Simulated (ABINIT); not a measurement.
**How the form of the self-energy moves the gap of ZrSe2 (P-3m1)**

Wanted: the gap of ZrSe2 (P-3m1) under several approximations, with cost.

Program: ABINIT 10.8.3. Level of theory: PBE and many-body steps on it, plane waves. Results are calculated unless marked as measured.

**Experimental background.**

- Gap 1.2 eV: fundamental indirect gap, quoted from earlier experiment; bulk crystal (quoted in “Stress-Tuned Optical Transitions in Layered 1T-MX2 (M= Hf, Zr, Sn; X= S, Se) Crystals”, 2022, arxiv:2210.12074).

This is a report of a sequence of runs, with most program output left out.

**1. The starting structure**

Symmetry: P-3m1, No. 164, trigonal system. The conventional cell has a = 3.766 Å, b = 3.766 Å, c = 6.150 Å, α = 90.00°, β = 90.00°, γ = 120.00°. Nearest to Zr lie 6 Se at 2.69 Å. Nearest to Se lie 3 Zr at 2.69 Å. Farther neighbours and most contacts between anions are not listed.

As a file:

```cif
data_structure
_symmetry_space_group_name_H-M 'P-3m1'
_symmetry_Int_Tables_number 164
_cell_length_a 3.7660
_cell_length_b 3.7660
_cell_length_c 6.1500
_cell_angle_alpha 90.000
_cell_angle_beta 90.000
_cell_angle_gamma 120.000
_cell_volume 75.54
loop_
_atom_site_label
_atom_site_type_symbol
_atom_site_symmetry_multiplicity
_atom_site_Wyckoff_symbol
_atom_site_fract_x
_atom_site_fract_y
_atom_site_fract_z
_atom_site_occupancy
Zr1 Zr 1 a 0.00000 0.00000 0.00000 1
Se1 Se 2 d 0.66667 0.33333 0.74195 1
```

 The runs that relaxed it are not among those shown.

**2. Empty states on the mesh, 3×3×2 mesh, 255 bands**

This step: ABINIT 10.8.3; DFT, PBE, plane waves, norm-conserving pseudopotentials.

The sums over transitions need many empty states on a uniform mesh; this step solves for them.

run.abi

```
acell 3*1.0 Angstrom
rprim 
  3.765999999623 0.000000000087 0.000000000000
  -1.882999999887 3.261451670282 0.000000000000
  0.000000000000 0.000000000000 6.150000000000
ntypat 2
znucl 40 34
natom 3
typat 1 2 2
xred 
  -0.000000000000 -0.000000000000 0.000000000000
  0.666666666667 0.333333333333 0.741954167904
  0.333333333333 0.666666666667 0.258045832096
pp_dirpath "pseudos"
pseudos "Zr.upf, Se.upf"
ecut 39
ngkpt 3 3 2
nshiftk 1
shiftk 0 0 0
kptopt 1
chksymbreak 0
irdden 1
istwfk *1
nband 255
prtvol 0
optdriver 6
gwr_task "HDIAGO"
paral_kgb 0
occopt 1
indata_prefix "in"
outdata_prefix "out"
tmpdata_prefix "tmp"
```

The run is started by

```sh
> OMP_NUM_THREADS=1 mpirun -n 8 abinit run.abi > log
```

Wall time 1.9 min (8 MPI ranks of Arm Neoverse V2, shared host); peak memory 14 GiB; 15 min of CPU time.

This step gave:

* gap: 0.4718 eV
* k of the valence top: 0, 0, 0
* k of the conduction bottom: 0.3333, 0, 0.5
* least direct gap: 1.017 eV
* k points computed: 6
* lowest point of the top converged band, above the valence top: 105.7283 eV

On this mesh the gap is 0.472 eV.

The density comes from a self-consistent run that is not shown.

**3. Screening, 3×3×2 mesh, 247 bands, screening to 190.5 eV**

The RPA dielectric matrix is built and inverted for each q.

This step: RPA screening on PBE, plane waves, norm-conserving pseudopotentials.

Edit run.abi of step 2 so:

```diff
@@ -21,10 +21,11 @@
 chksymbreak 0
-irdden 1
 istwfk *1
-nband 255
-prtvol 0
-optdriver 6
-gwr_task "HDIAGO"
-paral_kgb 0
 occopt 1
+irdwfk 1
+optdriver 3
+nband 247
+ecuteps 7
+inclvkb 2
+awtr 1
+symchi 1
 indata_prefix "in"
```

Wall time 36 s (8 MPI ranks); peak memory 2.1 GiB.

This step gave:

| Item | Value |
| --- | --- |
| ε∞ with local fields, on this mesh, along the program's q direction | 33.17 |
| the same without local fields | 38.27 |
| plasma frequency | 28.34 eV |
| plane waves in the screening matrix | 451 |

Local fields lower ε∞ by 13 %. On a Γ-centred mesh this coarse the value itself is usually too large, while a short band sum pulls it down.

**4. G0W0, Godby-Needs plasmon pole**

The self-energy is evaluated for the states that the input lists, and the levels follow from it, in one-shot runs by the linearised quasiparticle equation.

This step: G0W0 on PBE, plane waves, norm-conserving pseudopotentials.

Edit run.abi of step 3 so:

```diff
@@ -24,8 +24,17 @@
 irdwfk 1
-optdriver 3
+optdriver 4
 nband 247
+gwcalctyp 0
+ecutsigx 39
+symsigma 1
+nkptgw 2
+kptgw 
+  0.0000000000 0.0000000000 0.0000000000
+  0.3333333333 0.0000000000 0.5000000000
+bdgw 
+  20 24
+  21 24
 ecuteps 7
-inclvkb 2
-awtr 1
-symchi 1
+irdscr 1
+ppmodel 1
 indata_prefix "in"
```

Elapsed: 21 s, on 8 MPI ranks; peak memory 2.1 GiB.

This step gave:

```yaml
g0w0_gap_on_the_points_computed: 1.733 eV
starting_gap_on_the_mesh: 0.4718 eV
k_of_the_valence_top: 0, 0, 0
k_of_the_conduction_bottom: 0.3333, 0, 0.5
z_at_the_valence_top: 0.787
z_at_the_conduction_bottom: 0.788
least_direct_g0w0_gap_on_the_computed_points: 2.523 eV
```

The gap on the mesh goes from 0.47 eV to 1.73 eV, a correction of +1.26 eV.

**5. G0W0, Hybertsen-Louie plasmon pole**

Edit run.abi of step 4 so:

```diff
@@ -38,3 +38,3 @@
 irdscr 1
-ppmodel 1
+ppmodel 2
 indata_prefix "in"
```

Wall time 21 s (8 MPI ranks); peak memory 2 GiB; 2.7 min of CPU time.

Numbers from this step:

- G0W0 gap on the points computed: 1.885 eV
- starting gap on the mesh: 0.4718 eV
- k of the valence top: 0, 0, 0
- k of the conduction bottom: 0.3333, 0, 0.5
- Z at the valence top: 0.846
- Z at the conduction bottom: 0.844
- least direct G0W0 gap on the computed points: 2.747 eV

Against G0W0 in ABINIT (3×3×2 mesh, 247 bands, screening to 190.5 eV, Godby-Needs plasmon pole), the gap moves by +0.152 eV.

**6. G0W0, von der Linden-Horsch plasmon pole**

Edit run.abi of step 5 so:

```diff
@@ -38,3 +38,3 @@
 irdscr 1
-ppmodel 2
+ppmodel 3
 indata_prefix "in"
```

It took 10 s on 8 MPI ranks; peak memory 1.8 GiB.

This step gave:

- G0W0 gap on the points computed: 1.804 eV
- starting gap on the mesh: 0.4718 eV
- k of the valence top: 0, 0, 0
- k of the conduction bottom: 0.3333, 0, 0.5
- least direct G0W0 gap on the computed points: 2.648 eV

Against G0W0 in ABINIT (3×3×2 mesh, 247 bands, screening to 190.5 eV, Godby-Needs plasmon pole), the gap moves by +0.071 eV.

**7. G0W0, Engel-Farid plasmon pole**

Edit run.abi of step 6 so:

```diff
@@ -38,3 +38,3 @@
 irdscr 1
-ppmodel 3
+ppmodel 4
 indata_prefix "in"
```

Wall time 10 s (8 MPI ranks); peak memory 1.8 GiB.

Numbers from this step:

```yaml
g0w0_gap_on_the_points_computed: 1.744 eV
starting_gap_on_the_mesh: 0.4718 eV
k_of_the_valence_top: 0, 0, 0
k_of_the_conduction_bottom: 0.3333, 0, 0.5
least_direct_g0w0_gap_on_the_computed_points: 2.536 eV
```

Against G0W0 in ABINIT (3×3×2 mesh, 247 bands, screening to 190.5 eV, Godby-Needs plasmon pole), the gap moves by +0.011 eV.

**8. One-shot SEX**

This step: one-shot SEX on PBE, plane waves, norm-conserving pseudopotentials.

Edit run.abi of step 7 so:

```diff
@@ -26,3 +26,3 @@
 nband 247
-gwcalctyp 0
+gwcalctyp 6
 ecutsigx 39
@@ -38,3 +38,2 @@
 irdscr 1
-ppmodel 4
 indata_prefix "in"
```

Elapsed: 3 s, on 8 MPI ranks; peak memory 0.71 GiB.

This step gave:

- quasiparticle gap on the points computed: 1.429 eV
- starting gap on the mesh: 0.4718 eV
- k of the valence top: 0, 0, 0
- k of the conduction bottom: 0.3333, 0, 0.5
- least direct quasiparticle gap on the computed points: 2.731 eV

Against G0W0 in ABINIT (3×3×2 mesh, 247 bands, screening to 190.5 eV, Godby-Needs plasmon pole), the gap moves by −0.304 eV.

**9. One-shot COHSEX**

This step: one-shot COHSEX on PBE, plane waves, norm-conserving pseudopotentials.

Edit run.abi of step 8 so:

```diff
@@ -26,3 +26,3 @@
 nband 247
-gwcalctyp 6
+gwcalctyp 7
 ecutsigx 39
```

Wall time 3 s (8 MPI ranks); peak memory 0.2 GiB.

Numbers from this step:

```yaml
quasiparticle_gap_on_the_points_computed: 1.872 eV
starting_gap_on_the_mesh: 0.4718 eV
k_of_the_valence_top: 0, 0, 0
k_of_the_conduction_bottom: 0.3333, 0, 0.5
least_direct_quasiparticle_gap_on_the_computed_points: 2.571 eV
```

Against G0W0 in ABINIT (3×3×2 mesh, 247 bands, screening to 190.5 eV, Godby-Needs plasmon pole), the gap moves by +0.139 eV.

**10. One-shot Hartree-Fock**

This step: one-shot Hartree-Fock on PBE, plane waves, norm-conserving pseudopotentials.

Edit run.abi of step 9 so:

```diff
@@ -25,4 +25,4 @@
 optdriver 4
-nband 247
-gwcalctyp 7
+nband 26
+gwcalctyp 5
 ecutsigx 39
@@ -36,4 +36,4 @@
   21 24
-ecuteps 7
-irdscr 1
+ixc_sigma 40
+fftgw 31
 indata_prefix "in"
```

Run time: 2.7 s. Hardware: 8 MPI ranks; peak memory 0.15 GiB.

This step gave:

| Property | Result |
| --- | --- |
| quasiparticle gap on the points computed | 8.248 eV |
| starting gap on the mesh | 0.4718 eV |
| k of the valence top | 0, 0, 0 |
| k of the conduction bottom | 0.3333, 0, 0.5 |
| least direct quasiparticle gap on the computed points | 9.443 eV |

Against G0W0 in ABINIT (3×3×2 mesh, 247 bands, screening to 190.5 eV, Godby-Needs plasmon pole), the gap moves by +6.515 eV.

**11. The runs together**

Times are wall times on 8 MPI ranks of Arm Neoverse V2, shared host, good to a factor of about two. A run's time includes the screening step that it read.

| run | mesh | bands | screening cutoff (eV) | DFT gap (eV) | gap on the mesh (eV) | direct (eV) | ε∞ used | time |
| --- | --- | --- | --- | --- | --- | --- | --- | --- |
| G0W0, Godby-Needs plasmon pole | 3×3×2 | 247 | 190.5 | 0.472 | 1.733 | 2.523 | 33.17 | 58 s |
| G0W0, Hybertsen-Louie plasmon pole | 3×3×2 | 247 | 190.5 | 0.472 | 1.885 | 2.747 | 33.17 | 57 s |
| G0W0, von der Linden-Horsch plasmon pole | 3×3×2 | 247 | 190.5 | 0.472 | 1.804 | 2.648 | 33.17 | 46 s |
| G0W0, Engel-Farid plasmon pole | 3×3×2 | 247 | 190.5 | 0.472 | 1.744 | 2.536 | 33.17 | 47 s |
| one-shot SEX | 3×3×2 | 247 | 190.5 | 0.472 | 1.429 | 2.731 | 33.17 | 39 s |
| one-shot COHSEX | 3×3×2 | 247 | 190.5 | 0.472 | 1.872 | 2.571 | 33.17 | 39 s |
| one-shot Hartree-Fock | 3×3×2 | - | - | 0.472 | 8.248 | 9.443 | - | 2.7 s |

**12. Summary of results**

| Quantity | Value |
| --- | --- |
| G0W0, Godby-Needs plasmon pole | 1.733 eV |
| G0W0, Hybertsen-Louie plasmon pole | 1.885 eV |
| G0W0, von der Linden-Horsch plasmon pole | 1.804 eV |
| G0W0, Engel-Farid plasmon pole | 1.744 eV |
| one-shot SEX | 1.429 eV |
| one-shot COHSEX | 1.872 eV |
| one-shot Hartree-Fock | 8.248 eV |
| known limits | not at the basis limit; exchange with frozen shells missing; mesh may overstate the screening; no spin-orbit coupling; coarse k mesh |

In words: G0W0, Hybertsen-Louie plasmon pole: +0.152 eV against G0W0, Godby-Needs plasmon pole. G0W0, von der Linden-Horsch plasmon pole: +0.071 eV against G0W0, Godby-Needs plasmon pole. G0W0, Engel-Farid plasmon pole: +0.011 eV against G0W0, Godby-Needs plasmon pole. One-shot SEX: −0.304 eV against G0W0, Godby-Needs plasmon pole. One-shot COHSEX: +0.139 eV against G0W0, Godby-Needs plasmon pole. One-shot Hartree-Fock: +6.515 eV against G0W0, Godby-Needs plasmon pole. Bare exchange alone opens the gap to 8.25 eV; against G0W0, correlation takes back 6.52 eV. Against experiment, by G0W0, Godby-Needs plasmon pole: the gap of 1.73 eV lies +0.53 eV from the measured 1.2 eV (indirect, quoted 2022). These are gaps on the mesh, at modest bands and cutoff. The calculation has static nuclei and no excitons; a measured gap holds zero-point and thermal motion, which mostly lowers it. Bands and cutoff are finite, so the gap is not at the basis limit. The miss can reach some tenths of an eV and take either sign; the mesh is an error of its own. In the G0W0 runs levels were corrected at 2 k points alone, so a gap called «on the mesh» is the least over those, and an edge elsewhere would be missed. The 3×3×2 mesh is coarse for this cell, which bears on the long-range parts of exchange and screening. The norm-conserving file of at least one element keeps a d shell over frozen s and p shells of the same row. Exchange with those shells is missing from the self-energy, an error of 0.3 to 0.9 eV in cases checked, whose sign depends on which edge lies on those atoms. For the PBE start: The RPA ε∞ on this mesh reaches over 25; with a narrow direct gap a coarse mesh can overstate it, and the correction is then too small. The many-body steps are scalar-relativistic: spin-orbit coupling is not in them.

[Paths, hosts, dates, memory and timing lines, banners, echoed tables and standing remarks are left out of the program output.]

[Logs are printed without paths, hosts, clocks, repeated set-up lines and the standing remarks that a program may print on its own settings, such as how far it seeks lower states.]

[Runs of the session that timed out or met a known fault of the program may be left out.]

[Hosts, paths, dates, database ids (printed as entryN), source tags and the programs' standing remarks are cut or masked in the printed files.]

[G0W0 gaps are taken among the corrected bands and points alone; a level outside them can change the order at an edge.]

[Where the unnamed code stands beside ABINIT at settings called matched, ABINIT's density can come from a denser mesh and the files from another edition; pairs whose starting gaps differed by over 0.03 eV were left out, so agreement reads better than it is.]
